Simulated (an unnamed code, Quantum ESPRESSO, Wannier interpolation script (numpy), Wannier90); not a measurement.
# Spin Hall response of In, part 2 of 3

Aim: the intrinsic spin Hall conductivity of In and its change with filling.

Quantum ESPRESSO and Wannier90; PBE, plane waves, spinors with spin–orbit coupling; Wannier interpolation.

So far. Step 2 (Self-consistent run): The run, held to time reversal, converged; its Fermi energy lies at 10.62 eV on this program's zero.

## 7. Check of the interpolation

Level of this step: PBE plane-wave DFT on spinors with spin-orbit coupling, PseudoDojo norm-conserving fully relativistic potentials; Wannier interpolation (Wannier90).

Before any sum the model is held against the path.

Contents of w.win:

```
(the same file with)
geninterp = true
```

On the command line:

```sh
OMP_NUM_THREADS=1 postw90.x w > geninterp.out
```

What it wrote:

```text
[excerpt: banners, tables of k-points and intermediate centres left out]
                                    SYSTEM
                                    ------
                              Lattice Vectors (Ang)
                    a_1    -1.625470   1.625470   2.473700
                    a_2     1.625470  -1.625470   2.473700
                    a_3     1.625470   1.625470  -2.473700
                   Unit Cell Volume:      26.14357  (Ang^3)
                        Reciprocal-Space Vectors (Ang^-1)
                    b_1    -0.000000   1.932729   1.269997
                    b_2     1.932729  -0.000000   1.269997
                    b_3     1.932729   1.932729  -0.000000
 *----------------------------------------------------------------------------*
 |   Site       Fractional Coordinate          Cartesian Coordinate (Ang)     |
 +----------------------------------------------------------------------------+
 | in   1   0.00000   0.00000   0.00000   |    0.00000   0.00000   0.00000    |
 *----------------------------------------------------------------------------*
 *-------------------------------- POSTW90 -----------------------------------*
 |  Number of Wannier Functions               :                 8             |
 |  Number of electrons per state             :                 1             |
 |  Scissor shift applied to conduction bands :             0.000             |
 |  Number of valence bands                   :       not defined             |
 |  Fermi energy (eV)                         :             0.000             |
 |  Output verbosity (1=low, 5=high)          :                 1             |
 |  Timing Level (1=low, 5=high)              :                 1             |
 |  Optimisation (0=memory, 3=speed)          :                 3             |
[... cut ...]
 *----------------------------------------------------------------------------*
 *----------------------------------------------------------------------------*
 *------------------------Generic Band Interpolation--------------------------*
 |  Compute Properties at given k-points      :                 T             |
 |  Calculate band gradients                  :                 F             |
 |  Write data into a single file             :                 T             |
 *----------------------------------------------------------------------------*
 *---------------------------------- K-MESH ----------------------------------*
 +----------------------------------------------------------------------------+
 |                    Distance to Nearest-Neighbour Shells                    |
 |                    ------------------------------------                    |
 |          Shell             Distance (Ang^-1)          Multiplicity         |
 |          -----             -----------------          ------------         |
 +----------------------------------------------------------------------------+
 | The b-vectors are chosen automatically                                     |
 | The following shells are used:                       1,  2                 |
 +----------------------------------------------------------------------------+
 |                        Shell   # Nearest-Neighbours                        |
 |                        -----   --------------------                        |
 |                          1               8                                 |
 |                          2               2                                 |
 +----------------------------------------------------------------------------+
 | Completeness relation is fully satisfied [Eq. (B1), PRB 56, 12847 (1997)]  |
 +----------------------------------------------------------------------------+
 |                  b_k Vectors (Ang^-1) and Weights (Ang^2)                  |
 |                  ----------------------------------------                  |
 |            No.         b_k(x)      b_k(y)      b_k(z)        w_b           |
 |            ---        --------------------------------     --------        |
 +----------------------------------------------------------------------------+
 |                           b_k Directions (Ang^-1)                          |
 |                           -----------------------                          |
 |            No.           x           y           z                         |
 |            ---        --------------------------------                     |
 +----------------------------------------------------------------------------+
 Reading restart information from file w.chk :
 written on   at 20:38:13 ... done
 *---------------------------------------------------------------------------*
 |                      Generic Band Interpolation routines                  |
 *---------------------------------------------------------------------------*
 |                                All done.                                  |
 *---------------------------------------------------------------------------*
 All done: postw90 exiting
```

Wannier model against the run's bands. The electronic bands at the labelled points (eV, zero at the Fermi level; # counts the bands kept):

| point | #1 | #2 | #3 | #4 | #5 | #6 | #7 | #8 |
| --- | --- | --- | --- | --- | --- | --- | --- | --- |
| Γ | -9.61 | -9.61 | 9.91 | 9.91 | 10.79 | 10.79 | 10.91 | 10.91 |
| halfway | -7.77 | -7.77 | 5.57 | 5.57 | 6.16 | 6.16 | 6.67 | 6.67 |
| X | -2.03 | -2.03 | -1.71 | -1.71 | 3.41 | 3.41 | 3.99 | 3.99 |
| halfway | -1.52 | -1.52 | -1.52 | -1.52 | 1.98 | 1.98 | 3.21 | 3.21 |
| P | -1.29 | -1.29 | -0.33 | -0.33 | -0.04 | -0.04 | 2.40 | 2.40 |
| halfway | -3.54 | -3.54 | -2.40 | -2.40 | 4.14 | 4.14 | 5.66 | 5.66 |
| N | -4.36 | -4.36 | -3.44 | -3.44 | 7.54 | 7.54 | 9.15 | 9.15 |
| halfway | -8.25 | -8.25 | 3.06 | 3.06 | 8.67 | 8.67 | 9.67 | 9.67 |
| Γ | -9.61 | -9.61 | 9.91 | 9.91 | 10.79 | 10.79 | 10.91 | 10.91 |
| halfway | -8.00 | -8.00 | 5.26 | 5.26 | 6.39 | 6.39 | 6.74 | 6.74 |
| M | -2.99 | -2.99 | -2.74 | -2.74 | 4.49 | 4.49 | 4.89 | 4.89 |

The same for DFT:

| point | #1 | #2 | #3 | #4 | #5 | #6 | #7 | #8 |
| --- | --- | --- | --- | --- | --- | --- | --- | --- |
| Γ | -9.61 | -9.61 | 9.91 | 9.91 | 10.79 | 10.79 | 10.91 | 10.91 |
| X | -2.03 | -2.03 | -1.71 | -1.71 | 3.41 | 3.41 | 3.99 | 3.99 |
| P | -1.29 | -1.29 | -0.28 | -0.28 | 0.02 | 0.02 | 1.69 | 1.69 |
| N | -4.36 | -4.36 | -3.44 | -3.44 | 7.45 | 7.45 | 9.15 | 9.15 |
| Γ | -9.61 | -9.61 | 9.91 | 9.91 | 10.79 | 10.79 | 10.91 | 10.91 |
| M | -2.99 | -2.99 | -2.74 | -2.74 | 4.49 | 4.49 | 4.89 | 4.89 |

The first set of electronic bands as a text plot (rows in eV, shown from -8.0 to 2.4 only):

```
    2.2 |                 *  *  *
    1.8 |                                                   **
    1.3 |           *          *            *
    0.9 |                  *
    0.5 |                   * *
    0.0 |                    *             *                  *
   -0.4 |            *       **
   -0.8 |                   *  *
   -1.3 |                  ***  *         *
   -1.7 |             *****   *  *                             *
   -2.1 |             ***      *
   -2.6 |                       * **    **                      *
   -3.0 |            *           *  *                           *
   -3.4 |                         *  ***
   -3.9 |                          **                          *
   -4.3 |           *                ***
   -4.7 |
   -5.2 |                               **                    *
   -5.6 |         **
   -6.0 |                                 *
   -6.5 |                                                   **
   -6.9 |        *                         *
   -7.3 |                                                  *
   -7.8 |      **                           *             *
         Γ             X     P         N           Γ            M
```

Numbers from this step:

```yaml
miss_along_the_path_near_the_fermi_energy_r_m_s: 0.0288 eV
miss_along_the_path_near_the_fermi_energy_largest: 0.0584 eV
```

## 8. Interpolation on dense meshes

The spin Berry curvature peaks sharply where spin–orbit coupling splits states near the Fermi energy, so the sum is repeated on finer meshes, and a temperature smooths the occupation step.

A script takes Wannier90's subspace and gauge as they are, with no iterations of its own, and reads the exact spin matrices. Pairs of states closer than 0.02 eV are damped in the spin and orbital sums (the key broadening serves the optics alone). Meshes are rounded to multiples of the Wannier mesh, and the results are averaged over the point group, which imposes its zeros and equalities. 

Contents of berry.in:

```
seed = w
model = wannier90
reduce_mesh = true
fermi_energy = 10.62169
temperature = 300
threads = 2
electrons = 3
meshes = 36 36 36  84 84 84  120 120 120
outer_window = 0.81 23.77
frozen_window = 0.81 12.02
broadening = 0.05
```

On the command line:

```sh
python berry.py berry.in
```

What it wrote:

```text
Wannier interpolation of Berry-phase quantities

 bands 14, functions 8, k-points 216 (6 6 6), neighbours 10
 states in the outer window: 10 to 12; frozen: 2 to 6
 subspace: Omega_I = 13.8383 A^2 [...]; least singular value of the projections 5.48e-01; [...]; share on the trial orbitals 0.9780
 total spread 21.2115 A^2
   n      centre (A)                     spread (A^2)
   1    0.0000    0.0000    0.0000     1.9544
   2    0.0000    0.0000    0.0000     1.9544
   3    0.0000    0.0000    0.0000     2.9841
   4    0.0000    0.0000    0.0000     2.9841
   5    0.0000    0.0000    0.0000     2.8336
   6    0.0000    0.0000    0.0000     2.8336
[...]
sums are averaged over 32 operations of the point group (16 with time reversal)
 Fermi level of the model for 3 electrons at 300 K: 10.6050 eV (-17 meV from the typed one)
 model ready after 2 s

 anomalous Hall conductivity at the Fermi level (S/cm)
   mesh            T = 0: yz          zx          xy    |  T: yz          zx          xy       seconds   points summed
   36   36   36          0.0         0.0         0.0  |         0.0         0.0         0.0       2.3     46656
   84   84   84          0.0         0.0         0.0  |         0.0         0.0         0.0       2.5     52704
  120  120  120          0.0         0.0         0.0  |         0.0         0.0         0.0       7.0    138456
 mesh 36 36 36: spin Hall z:xy x:yz y:zx    -115.7    -203.7    -198.7; orbital     809.3    1993.3     940.5; Nernst   0.000   0.000   0.000
 mesh 84 84 84: spin Hall z:xy x:yz y:zx    -124.9    -206.8    -201.0; orbital     779.8    2004.6     913.0; Nernst   0.000   0.000   0.000
 mesh 120 120 120: spin Hall z:xy x:yz y:zx    -123.6    -206.8    -201.0; orbital     781.5    2005.3     913.9; Nernst   0.000   0.000   0.000
 largest part removed by the averaging on the shifted mesh 36 36 36 (noise of model and mesh): ahc 0, shc 2, ohc 27

 at the Fermi level, T = 300 K: states below 3.000, density of states 0.405 /eV a cell
[...]
plasma energies xx yy zz (eV):   10.349   10.349   10.310
[...]
spin Hall conductivity ((hbar/e) S/cm); rows current, columns field
   x         0.0        0.0        0.0
             0.0        0.0     -206.8
             0.0      201.0        0.0
   y         0.0        0.0      206.8
             0.0        0.0        0.0
          -201.0        0.0        0.0
   z         0.0     -123.6        0.0
           123.6        0.0        0.0
             0.0        0.0        0.0
 orbital (atom-centred) Hall conductivity ((hbar/e) S/cm); rows current, columns field
   x         0.0        0.0        0.0
             0.0        0.0     2005.3
             0.0     -913.9        0.0
   y         0.0        0.0    -2005.3
             0.0        0.0        0.0
           913.9        0.0        0.0
   z         0.0      781.5        0.0
          -781.5        0.0        0.0
             0.0        0.0        0.0
[...]
done after 14 s
```

It took 14 s on 2 threads; peak memory 0.1 GiB; 27 s of CPU time.

The model follows the run's bands within 1.4 eV of the Fermi energy to 29 meV r.m.s. and 58 meV at worst, inside the 50 and 400 meV that were set as limits.

On the meshes from coarse to fine the spin Hall component z:xy at 300 K reads -116, -125 and -124 (hbar/e) S/cm. The last step changes it by about 1 %, so at the Fermi energy the sum has settled for this model.

T = 300 K, mesh [120, 120, 120]; the frozen window ends at +1.4 eV, and values beyond are untested. Table of spin Hall conductivity by shift of the Fermi energy, zero at the neutral filling; values in (hbar/e) S/cm:

| shift of the Fermi energy (eV) | z:xy | x:yz | y:zx |
| --- | --- | --- | --- |
| -1.50 | 114 | -18.6 | -19.8 |
| -1.35 | 7.2 | -22.7 | -24.3 |
| -1.20 | -3.2 | -28.7 | -30.1 |
| -1.05 | -4.7 | -49.6 | -51.1 |
| -0.95 | -6.3 | -81.3 | -83.3 |
| -0.80 | -9.9 | -175 | -179 |
| -0.65 | -15.8 | -260 | -266 |
| -0.50 | -25.6 | -266 | -273 |
| -0.35 | -43.8 | -274 | -282 |
| -0.20 | -84.4 | -270 | -275 |
| -0.05 | -118 | -227 | -224 |
| 0.00 | -124 | -207 | -201 |
| 0.05 | -120 | -183 | -175 |
| 0.20 | -78.1 | -127 | -116 |
| 0.35 | -49.7 | -91.2 | -83 |
| 0.50 | -34.2 | -70.9 | -64.5 |
| 0.65 | -24.6 | -58.9 | -53.9 |
| 0.80 | -18.6 | -51.8 | -47.9 |
| 0.95 | -15 | -47.7 | -44.7 |
| 1.05 | -13.6 | -46 | -43.7 |
| 1.20 | -12 | -44.9 | -43.4 |
| 1.35 | -10.9 | -45.1 | -44.3 |
| 1.50 | -10 | -46 | -46 |

Lorentzian half width 0.05 eV; sound only where both levels lie in the frozen window. Table of interband conductivity by photon energy:

| photon energy (eV) | Re xx = Re yy (S/cm) | Re zz (S/cm) |
| --- | --- | --- |
| 0.0000 | 518 | 344 |
| 0.2500 | 1884 | 741 |
| 0.5000 | 5371 | 3951 |
| 0.7500 | 4177 | 5073 |
| 1.0000 | 3913 | 4056 |
| 1.2500 | 4735 | 4399 |
| 1.5000 | 6247 | 5399 |
| 1.7500 | 5946 | 5275 |
| 2.0000 | 3912 | 3926 |
| 2.2500 | 3001 | 3273 |
| 2.5000 | 2450 | 2573 |
| 2.7500 | 2379 | 2222 |
| 3.0000 | 2286 | 1942 |
| 3.2500 | 1946 | 1666 |
| 3.5000 | 1686 | 1440 |
| 3.7500 | 1518 | 1292 |
| 4.0000 | 1347 | 1217 |
| 4.2500 | 1189 | 1123 |
| 4.5000 | 1037 | 1001 |
| 4.7500 | 910 | 884 |
| 5.0000 | 798 | 784 |
| 5.2500 | 705 | 690 |
| 5.5000 | 626 | 611 |
| 5.7500 | 546 | 526 |
| 6.0000 | 485 | 473 |

[end of part 2 of 3]

[Logs and program files are shortened in this print: banners, set-up blocks, solver, clock and traceback lines can be left out without a mark of their own.]

[Logs are printed without paths, hosts, clocks, repeated set-up lines and the standing remarks that a program may print on its own settings, such as how far it seeks lower states.]

[Hosts, paths, dates, database ids (printed as entryN), source tags and the programs' standing remarks are cut or masked in the printed files.]

[Where a cell is said to come from a database of computed structures, the database is the Materials Project.]

[Lattice constants of own cells that a recipe calls measured were typed without a cited source.]

[This study's Quantum ESPRESSO runs used version 7.5.]
